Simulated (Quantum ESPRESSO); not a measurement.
# CdS (Hawleyite): band edges against volume, part 2 of 3

How do the gap and the masses of CdS (Hawleyite) follow its volume? The cell was relaxed beforehand at this level; its volume lies 3.5 % under that of the starting entry.

Quantum ESPRESSO 7.5; DFT LDA, scalar-relativistic, plane waves, GBRV ultrasoft pseudopotentials.

So far, gap (eV): step 4 (band edges, V/V0 = 1) 0.901; step 6 (cell volume -2.0 %) 0.941; step 8 (cell volume +2.0 %) 0.861.

### Step 10. Band edges, V/V0 = 0.96

bands.in reads:

```
 &control
  verbosity = 'high'
    calculation='bands',
    prefix='x',
    outdir='./tmp',
    pseudo_dir='./pseudo',
 /
 &system
  nbnd = 17
    ibrav=0,
    nat=2,
    ntyp=2,
    ecutwfc=40.0,
    ecutrho=240.0,
    occupations='smearing',
    smearing='gaussian',
    degauss=0.001,
 /
 &electrons
  diago_full_acc = .true.
  diago_thr_init = 1.0d-9
    conv_thr=1.0d-10,
    mixing_beta=0.7,
    electron_maxstep=100,
 /
ATOMIC_SPECIES
 Cd    112.4140  Cd.upf
 S      32.0600  S.upf
CELL_PARAMETERS angstrom
     0.000000000    2.843205849    2.843205849
     2.843205849    0.000000000    2.843205849
     2.843205849    2.843205849    0.000000000
ATOMIC_POSITIONS crystal
 Cd     0.000000000   0.000000000   0.000000000
 S      0.750000000   0.750000000   0.750000000
K_POINTS crystal
 106
   0.000000000  0.000000000  0.000000000 1
   0.000000000  0.003620082  0.003620082 1
   0.003620082  0.000000000  0.003620082 1
   0.003620082  0.003620082  0.000000000 1
   0.002559785  0.002559785  0.005119569 1
  -0.002559785  0.002559785  0.000000000 1
   0.002559785  0.005119569  0.002559785 1
  -0.002559785  0.000000000  0.002559785 1
      [... 98 more points cut here ...]
```

The run is started by

```bash
OMP_NUM_THREADS=1 mpirun -n 4 pw.x -nk 4 -in bands.in > bands.out
```

Output:

```text
[banner, memory and clock lines left out]
Program PWSCF v.7.5

     Atomic positions and unit cell read from directory:
     ./tmp/x.save/

     Message from routine setup:
     using ibrav=0 with symmetry is DISCOURAGED, use correct ibrav instead

     G-vector sticks info

     bravais-lattice index     =            0
     lattice parameter (alat)  =       7.5984  a.u.
     unit-cell volume          =     310.2069 (a.u.)^3
     number of atoms/cell      =            2
     number of atomic types    =            2
     number of electrons       =        18.00
[...]
k = 0.0051 0.0000-0.0000 (  1363 PWs)   bands (ev):

    -6.5228  -1.6928  -1.6928  -1.6928  -1.0936  -1.0935   6.3887   6.3905
[...]
19.6208

          k = 0.0000 0.0051-0.0000 (  1363 PWs)   bands (ev):

[...]
19.6208

          k =-0.0000 0.0000 0.0051 (  1363 PWs)   bands (ev):

[...]
19.6208

     [... levels at further points cut ...]
          k = 0.0111-0.0111-0.0111 (  1363 PWs)   bands (ev):

    -6.5216  -1.6924  -1.6924  -1.6921  -1.0936  -1.0936   6.3561   6.3884
     6.3884   7.4033  12.6441  12.6539  12.6539  17.8292  17.8292  17.8444
    19.5994

     XML data file, pseudopotentials, collected wavefunctions
```

Wall time 9.5 s (4 MPI ranks of Arm Neoverse V2, shared host); peak memory 0.18 GiB; 38 s of CPU time.

Principal masses from central differences at 0.008 and 0.03 1/Å; none where several bands meet, where no mass tensor could be fitted or where the gap at the point is too small for a parabola; 0.04 and 0.08 1/Å away from Γ, extrapolated to zero step, since the plane-wave count jumps with k. Band extrema:

| band | point | k1 | k2 | k3 | valleys in the zone | degeneracy | E - E_VBM (eV) | direct gap there (eV) | m1 (m_e) | m2 (m_e) | m3 (m_e) | DOS mass of one valley (m_e) | conductivity mass (m_e) | non-parabolicity (1/eV) |
| --- | --- | --- | --- | --- | --- | --- | --- | --- | --- | --- | --- | --- | --- | --- |
| conduction | Γ | 0 | 0 | 0 | 1 | 1 | 0.9815 | 0.9815 | 0.107 | 0.107 | 0.107 | 0.107 | 0.107 | 1 |
| valence | Γ | 0 | 0 | 0 | 1 | 3 | 0 | 0.9815 | - | - | - | - | - | - |

The gap is 0.982 eV, +80 meV against the first member of the series.

### Step 11. Cell, V/V0 = 1.04

The cell differs from the one that the last finished run ended in (a 4.021 → 4.130 Å, b 4.021 → 4.130 Å, c 4.021 → 4.130 Å).

scf.in reads:

```
 &control
    calculation='scf',
    prefix='x',
    outdir='./tmp',
    pseudo_dir='./pseudo',
    tprnfor=.true.,
    tstress=.true.,
 /
 &system
    ibrav=0,
    nat=2,
    ntyp=2,
    ecutwfc=40.0,
    ecutrho=240.0,
    occupations='smearing',
    smearing='gaussian',
    degauss=0.001,
 /
 &electrons
    conv_thr=1.0d-10,
    mixing_beta=0.7,
    electron_maxstep=100,
 /
ATOMIC_SPECIES
 Cd    112.4140  Cd.upf
 S      32.0600  S.upf
CELL_PARAMETERS angstrom
     0.000000000    2.920086205    2.920086205
     2.920086205    0.000000000    2.920086205
     2.920086205    2.920086205    0.000000000
ATOMIC_POSITIONS crystal
 Cd     0.000000000   0.000000000   0.000000000
 S      0.750000000   0.750000000   0.750000000
K_POINTS automatic
 6 6 6 0 0 0
```

The run is started by

```bash
OMP_NUM_THREADS=1 mpirun -n 4 pw.x -nk 4 -in scf.in > scf.out
```

Output:

```text
[banner, memory and clock lines left out]
Program PWSCF v.7.5

     Message from routine setup:
     using ibrav=0 with symmetry is DISCOURAGED, use correct ibrav instead

     G-vector sticks info

     bravais-lattice index     =            0
     lattice parameter (alat)  =       7.8039  a.u.
     unit-cell volume          =     336.0575 (a.u.)^3
     number of atoms/cell      =            2
     number of atomic types    =            2
[...]
Computing stress (Cartesian axis) and pressure

     negative rho (up, down):  2.132E-02 0.000E+00
          total   stress  (Ry/bohr**3)                   (kbar)     P=      -25.37
  -0.00017244  -0.00000000   0.00000000          -25.37       -0.00        0.00
  -0.00000000  -0.00017244  -0.00000000           -0.00      -25.37       -0.00
   0.00000000  -0.00000000  -0.00017244            0.00       -0.00      -25.37

     XML data file, charge density, pseudopotentials, collected wavefunctions
[key lines of the parts left out:]
!    total energy              =    -138.69647049 Ry
the Fermi energy is     5.7995 ev
convergence has been achieved in   9 iterations
```

Elapsed: 2.5 s, on 4 MPI ranks; peak memory 0.18 GiB.

The pressure is -2.54 GPa.

The run ends at a pressure of -2.54 GPa.

### Step 12. Band edges, V/V0 = 1.04

bands.in reads:

```
 &control
  verbosity = 'high'
    calculation='bands',
    prefix='x',
    outdir='./tmp',
    pseudo_dir='./pseudo',
 /
 &system
  nbnd = 17
    ibrav=0,
    nat=2,
    ntyp=2,
    ecutwfc=40.0,
    ecutrho=240.0,
    occupations='smearing',
    smearing='gaussian',
    degauss=0.001,
 /
 &electrons
  diago_full_acc = .true.
  diago_thr_init = 1.0d-9
    conv_thr=1.0d-10,
    mixing_beta=0.7,
    electron_maxstep=100,
 /
ATOMIC_SPECIES
 Cd    112.4140  Cd.upf
 S      32.0600  S.upf
CELL_PARAMETERS angstrom
     0.000000000    2.920086205    2.920086205
     2.920086205    0.000000000    2.920086205
     2.920086205    2.920086205    0.000000000
ATOMIC_POSITIONS crystal
 Cd     0.000000000   0.000000000   0.000000000
 S      0.750000000   0.750000000   0.750000000
K_POINTS crystal
 106
   0.000000000  0.000000000  0.000000000 1
   0.000000000  0.003717969  0.003717969 1
   0.003717969  0.000000000  0.003717969 1
   0.003717969  0.003717969  0.000000000 1
   0.002629001  0.002629001  0.005258003 1
  -0.002629001  0.002629001  0.000000000 1
   0.002629001  0.005258003  0.002629001 1
  -0.002629001  0.000000000  0.002629001 1
      [... 98 more points cut here ...]
```

The run is started by

```bash
OMP_NUM_THREADS=1 mpirun -n 4 pw.x -nk 4 -in bands.in > bands.out
```

Output:

```text
[banner, memory and clock lines left out]
Program PWSCF v.7.5

     Atomic positions and unit cell read from directory:
     ./tmp/x.save/

     Message from routine setup:
     using ibrav=0 with symmetry is DISCOURAGED, use correct ibrav instead

     G-vector sticks info

     bravais-lattice index     =            0
     lattice parameter (alat)  =       7.8039  a.u.
     unit-cell volume          =     336.0575 (a.u.)^3
     number of atoms/cell      =            2
     number of atomic types    =            2
     number of electrons       =        18.00
[...]
k = 0.0053 0.0000-0.0000 (  1459 PWs)   bands (ev):

    -7.0746  -2.4320  -2.4319  -2.4319  -1.9492  -1.9491   5.3010   5.3032
[...]
18.3221

          k = 0.0000 0.0053-0.0000 (  1459 PWs)   bands (ev):

[...]
18.3221

          k =-0.0000 0.0000 0.0053 (  1459 PWs)   bands (ev):

[...]
18.3221

     [... levels at further points cut ...]
          k = 0.0114-0.0114-0.0114 (  1453 PWs)   bands (ev):

    -7.0736  -2.4316  -2.4316  -2.4311  -1.9491  -1.9491   5.2654   5.3013
     5.3013   6.1598  11.5973  11.6078  11.6078  16.3255  16.6348  16.6348
    18.2991

     XML data file, pseudopotentials, collected wavefunctions
```

It took 9.5 s on 4 MPI ranks; peak memory 0.18 GiB.

Principal masses from central differences at 0.008 and 0.03 1/Å; none where several bands meet, where no mass tensor could be fitted or where the gap at the point is too small for a parabola; 0.04 and 0.08 1/Å away from Γ, extrapolated to zero step, since the plane-wave count jumps with k. Band extrema:

```csv
band,point,k1,k2,k3,valleys in the zone,degeneracy,E - E_VBM (eV),direct gap there (eV),m1 (m_e),m2 (m_e),m3 (m_e),DOS mass of one valley (m_e),conductivity mass (m_e),non-parabolicity (1/eV)
conduction,Γ,0,0,0,1,1,0.8213,0.8213,0.094,0.094,0.094,0.094,0.094,1.2
valence,Γ,0,0,0,1,3,0,0.8213,-,-,-,-,-,-
```

The gap is 0.821 eV, -80 meV against the first member of the series.

### Step 13. Cell, V/V0 = 0.94

The cell differs from the one that the last finished run ended in (a 4.130 → 3.993 Å, b 4.130 → 3.993 Å, c 4.130 → 3.993 Å).

Edit scf.in of step 11 so:

```diff
@@ -27,5 +27,5 @@
 CELL_PARAMETERS angstrom
-     0.000000000    2.920086205    2.920086205
-     2.920086205    0.000000000    2.920086205
-     2.920086205    2.920086205    0.000000000
+     0.000000000    2.823322640    2.823322640
+     2.823322640    0.000000000    2.823322640
+     2.823322640    2.823322640    0.000000000
 ATOMIC_POSITIONS crystal
```

The run is started by

```bash
OMP_NUM_THREADS=1 mpirun -n 4 pw.x -nk 4 -in scf.in > scf.out
```

Output:

```text
[banner, memory and clock lines left out]
Program PWSCF v.7.5

     Message from routine setup:
     using ibrav=0 with symmetry is DISCOURAGED, use correct ibrav instead

     G-vector sticks info

     bravais-lattice index     =            0
     lattice parameter (alat)  =       7.5453  a.u.
     unit-cell volume          =     303.7443 (a.u.)^3
     number of atoms/cell      =            2
     number of atomic types    =            2
[...]
Computing stress (Cartesian axis) and pressure

     negative rho (up, down):  2.151E-02 0.000E+00
          total   stress  (Ry/bohr**3)                   (kbar)     P=       47.90
   0.00032562   0.00000000   0.00000000           47.90        0.00        0.00
   0.00000000   0.00032562   0.00000000            0.00       47.90        0.00
   0.00000000   0.00000000   0.00032562            0.00        0.00       47.90

     XML data file, charge density, pseudopotentials, collected wavefunctions
[key lines of the parts left out:]
!    total energy              =    -138.69422540 Ry
the Fermi energy is     7.2242 ev
convergence has been achieved in  10 iterations
```

Run time: 2.6 s. Hardware: 4 MPI ranks; peak memory 0.18 GiB; 10 s of CPU time.

The pressure is 4.79 GPa.

The run ends at a pressure of 4.79 GPa.

### Step 14. Band edges, V/V0 = 0.94

bands.in reads:

```
 &control
  verbosity = 'high'
    calculation='bands',
    prefix='x',
    outdir='./tmp',
    pseudo_dir='./pseudo',
 /
 &system
  nbnd = 17
    ibrav=0,
    nat=2,
    ntyp=2,
    ecutwfc=40.0,
    ecutrho=240.0,
    occupations='smearing',
    smearing='gaussian',
    degauss=0.001,
 /
 &electrons
  diago_full_acc = .true.
  diago_thr_init = 1.0d-9
    conv_thr=1.0d-10,
    mixing_beta=0.7,
    electron_maxstep=100,
 /
ATOMIC_SPECIES
 Cd    112.4140  Cd.upf
 S      32.0600  S.upf
CELL_PARAMETERS angstrom
     0.000000000    2.823322640    2.823322640
     2.823322640    0.000000000    2.823322640
     2.823322640    2.823322640    0.000000000
ATOMIC_POSITIONS crystal
 Cd     0.000000000   0.000000000   0.000000000
 S      0.750000000   0.750000000   0.750000000
K_POINTS crystal
 106
   0.000000000  0.000000000  0.000000000 1
   0.000000000  0.003594766  0.003594766 1
   0.003594766  0.000000000  0.003594766 1
   0.003594766  0.003594766  0.000000000 1
   0.002541883  0.002541883  0.005083767 1
  -0.002541883  0.002541883  0.000000000 1
   0.002541883  0.005083767  0.002541883 1
  -0.002541883  0.000000000  0.002541883 1
      [... 98 more points cut here ...]
```

The run is started by

```bash
OMP_NUM_THREADS=1 mpirun -n 4 pw.x -nk 4 -in bands.in > bands.out
```

Output:

```text
[banner, memory and clock lines left out]
Program PWSCF v.7.5

     Atomic positions and unit cell read from directory:
     ./tmp/x.save/

     Message from routine setup:
     using ibrav=0 with symmetry is DISCOURAGED, use correct ibrav instead

     G-vector sticks info

     bravais-lattice index     =            0
     lattice parameter (alat)  =       7.5453  a.u.
     unit-cell volume          =     303.7443 (a.u.)^3
     number of atoms/cell      =            2
     number of atomic types    =            2
     number of electrons       =        18.00
[...]
k = 0.0051-0.0000 0.0000 (  1291 PWs)   bands (ev):

    -6.3719  -1.4942  -1.4942  -1.4942  -0.8618  -0.8618   6.6933   6.6950
[...]
19.9770

          k =-0.0000 0.0051 0.0000 (  1291 PWs)   bands (ev):

[...]
19.9770

          k = 0.0000-0.0000 0.0051 (  1291 PWs)   bands (ev):

[...]
19.9770

     [... levels at further points cut ...]
          k = 0.0110-0.0110-0.0110 (  1285 PWs)   bands (ev):

    -6.3707  -1.4937  -1.4937  -1.4934  -0.8618  -0.8618   6.6613   6.6928
     6.6928   7.7470  12.9315  12.9412  12.9412  18.1586  18.1586  18.2599
    19.9562

     XML data file, pseudopotentials, collected wavefunctions
```

The job ended after 9.2 s (4 MPI ranks; peak memory 0.18 GiB; 37 s of CPU time).

Principal masses from central differences at 0.008 and 0.03 1/Å; none where several bands meet, where no mass tensor could be fitted or where the gap at the point is too small for a parabola; 0.04 and 0.08 1/Å away from Γ, extrapolated to zero step, since the plane-wave count jumps with k. Band extrema:

```
      band  point  k1  k2  k3  valleys in the zone  degeneracy  E - E_VBM (eV)  direct gap there (eV)  m1 (m_e)  m2 (m_e)  m3 (m_e)  DOS mass of one valley (m_e)  conductivity mass (m_e)  non-parabolicity (1/eV)
conduction      Γ   0   0   0                    1           1           1.022                  1.022     0.111     0.111     0.111                         0.111                    0.111                     0.98
   valence      Γ   0   0   0                    1           3               0                  1.022         -         -         -                             -                        -                        -
```

The gap is 1.022 eV, +120 meV against the first member of the series.

### Step 15. Cell, V/V0 = 1.06

The cell differs from the one that the last finished run ended in (a 3.993 → 4.156 Å, b 3.993 → 4.156 Å, c 3.993 → 4.156 Å).

Edit scf.in of step 13 so:

```diff
@@ -27,5 +27,5 @@
 CELL_PARAMETERS angstrom
-     0.000000000    2.823322640    2.823322640
-     2.823322640    0.000000000    2.823322640
-     2.823322640    2.823322640    0.000000000
+     0.000000000    2.938685982    2.938685982
+     2.938685982    0.000000000    2.938685982
+     2.938685982    2.938685982    0.000000000
 ATOMIC_POSITIONS crystal
```

The run is started by

```bash
OMP_NUM_THREADS=1 mpirun -n 4 pw.x -nk 4 -in scf.in > scf.out
```

Output:

```text
[banner, memory and clock lines left out]
Program PWSCF v.7.5

     Message from routine setup:
     using ibrav=0 with symmetry is DISCOURAGED, use correct ibrav instead

     G-vector sticks info

     bravais-lattice index     =            0
     lattice parameter (alat)  =       7.8536  a.u.
     unit-cell volume          =     342.5202 (a.u.)^3
     number of atoms/cell      =            2
     number of atomic types    =            2
[...]
Computing stress (Cartesian axis) and pressure

     negative rho (up, down):  2.137E-02 0.000E+00
          total   stress  (Ry/bohr**3)                   (kbar)     P=      -35.71
  -0.00024273  -0.00000000   0.00000000          -35.71       -0.00        0.00
  -0.00000000  -0.00024273  -0.00000000           -0.00      -35.71       -0.00
   0.00000000  -0.00000000  -0.00024273            0.00       -0.00      -35.71

     XML data file, charge density, pseudopotentials, collected wavefunctions
[key lines of the parts left out:]
!    total energy              =    -138.69523545 Ry
the Fermi energy is     5.5441 ev
convergence has been achieved in   9 iterations
```

Elapsed: 2.5 s, on 4 MPI ranks; peak memory 0.18 GiB.

The pressure is -3.57 GPa.

The run ends at a pressure of -3.57 GPa.

### Step 16. Band edges, V/V0 = 1.06

bands.in reads:

```
 &control
  verbosity = 'high'
    calculation='bands',
    prefix='x',
    outdir='./tmp',
    pseudo_dir='./pseudo',
 /
 &system
  nbnd = 17
    ibrav=0,
    nat=2,
    ntyp=2,
    ecutwfc=40.0,
    ecutrho=240.0,
    occupations='smearing',
    smearing='gaussian',
    degauss=0.001,
 /
 &electrons
  diago_full_acc = .true.
  diago_thr_init = 1.0d-9
    conv_thr=1.0d-10,
    mixing_beta=0.7,
    electron_maxstep=100,
 /
ATOMIC_SPECIES
 Cd    112.4140  Cd.upf
 S      32.0600  S.upf
CELL_PARAMETERS angstrom
     0.000000000    2.938685982    2.938685982
     2.938685982    0.000000000    2.938685982
     2.938685982    2.938685982    0.000000000
ATOMIC_POSITIONS crystal
 Cd     0.000000000   0.000000000   0.000000000
 S      0.750000000   0.750000000   0.750000000
K_POINTS crystal
 106
   0.000000000  0.000000000  0.000000000 1
   0.000000000  0.003741651  0.003741651 1
   0.003741651  0.000000000  0.003741651 1
   0.003741651  0.003741651  0.000000000 1
   0.002645747  0.002645747  0.005291494 1
  -0.002645747  0.002645747  0.000000000 1
   0.002645747  0.005291494  0.002645747 1
  -0.002645747  0.000000000  0.002645747 1
      [... 98 more points cut here ...]
```

The run is started by

```bash
OMP_NUM_THREADS=1 mpirun -n 4 pw.x -nk 4 -in bands.in > bands.out
```

Output:

```text
[banner, memory and clock lines left out]
Program PWSCF v.7.5

     Atomic positions and unit cell read from directory:
     ./tmp/x.save/

     Message from routine setup:
     using ibrav=0 with symmetry is DISCOURAGED, use correct ibrav instead

     G-vector sticks info

     bravais-lattice index     =            0
     lattice parameter (alat)  =       7.8536  a.u.
     unit-cell volume          =     342.5202 (a.u.)^3
     number of atoms/cell      =            2
     number of atomic types    =            2
     number of electrons       =        18.00
[...]
k = 0.0053 0.0000-0.0000 (  1459 PWs)   bands (ev):

    -7.2011  -2.6045  -2.6045  -2.6045  -2.1469  -2.1469   5.0579   5.0602
[...]
18.0256

          k = 0.0000 0.0053-0.0000 (  1459 PWs)   bands (ev):

[...]
18.0256

          k =-0.0000 0.0000 0.0053 (  1459 PWs)   bands (ev):

[...]
18.0256

     [... levels at further points cut ...]
          k = 0.0115-0.0115-0.0115 (  1459 PWs)   bands (ev):

    -7.2001  -2.6041  -2.6041  -2.6037  -2.1470  -2.1470   5.0213   5.0583
     5.0583   5.8784  11.3585  11.3691  11.3691  15.9785  16.3634  16.3634
    18.0024

     XML data file, pseudopotentials, collected wavefunctions
```

Wall time 9.4 s (4 MPI ranks); peak memory 0.18 GiB; 37 s of CPU time.

Principal masses from central differences at 0.008 and 0.03 1/Å; none where several bands meet, where no mass tensor could be fitted or where the gap at the point is too small for a parabola; 0.04 and 0.08 1/Å away from Γ, extrapolated to zero step, since the plane-wave count jumps with k. Band extrema:

```csv
band,point,k1,k2,k3,valleys in the zone,degeneracy,E - E_VBM (eV),direct gap there (eV),m1 (m_e),m2 (m_e),m3 (m_e),DOS mass of one valley (m_e),conductivity mass (m_e),non-parabolicity (1/eV)
conduction,Γ,0,0,0,1,1,0.7818,0.7818,0.0907,0.0907,0.0907,0.0907,0.0907,1.2
valence,Γ,0,0,0,1,3,0,0.7818,-,-,-,-,-,-
```

The gap is 0.782 eV, -119 meV against the first member of the series.

### Step 17. Cell, V/V0 = 0.91

The cell differs from the one that the last finished run ended in (a 4.156 → 3.950 Å, b 4.156 → 3.950 Å, c 4.156 → 3.950 Å).

Edit scf.in of step 15 so:

```diff
@@ -27,5 +27,5 @@
 CELL_PARAMETERS angstrom
-     0.000000000    2.938685982    2.938685982
-     2.938685982    0.000000000    2.938685982
-     2.938685982    2.938685982    0.000000000
+     0.000000000    2.792961979    2.792961979
+     2.792961979    0.000000000    2.792961979
+     2.792961979    2.792961979    0.000000000
 ATOMIC_POSITIONS crystal
```

The run is started by

```bash
OMP_NUM_THREADS=1 mpirun -n 4 pw.x -nk 4 -in scf.in > scf.out
```

Output:

```text
[banner, memory and clock lines left out]
Program PWSCF v.7.5

     Message from routine setup:
     using ibrav=0 with symmetry is DISCOURAGED, use correct ibrav instead

     G-vector sticks info

     bravais-lattice index     =            0
     lattice parameter (alat)  =       7.4641  a.u.
     unit-cell volume          =     294.0503 (a.u.)^3
     number of atoms/cell      =            2
     number of atomic types    =            2
[...]
Computing stress (Cartesian axis) and pressure

     negative rho (up, down):  2.151E-02 0.000E+00
          total   stress  (Ry/bohr**3)                   (kbar)     P=       79.19
   0.00053833  -0.00000000   0.00000000           79.19       -0.00        0.00
   0.00000000   0.00053833   0.00000000            0.00       79.19        0.00
   0.00000000   0.00000000   0.00053833            0.00        0.00       79.19

     XML data file, charge density, pseudopotentials, collected wavefunctions
[key lines of the parts left out:]
!    total energy              =    -138.68988679 Ry
the Fermi energy is     7.7067 ev
convergence has been achieved in  10 iterations
```

Run time: 2.6 s. Hardware: 4 MPI ranks; peak memory 0.18 GiB; 9.9 s of CPU time.

The pressure is 7.92 GPa.

The run ends at a pressure of 7.92 GPa.

(Continued in part 3 of 3.)

[Launcher and loader lines and one remark on files are left out of these logs.]

[Logs are printed without paths, hosts, clocks, repeated set-up lines and the standing remarks that a program may print on its own settings, such as how far it seeks lower states.]

[Hosts, paths, dates, database ids (printed as entryN), source tags and the programs' standing remarks are cut or masked in the printed files.]
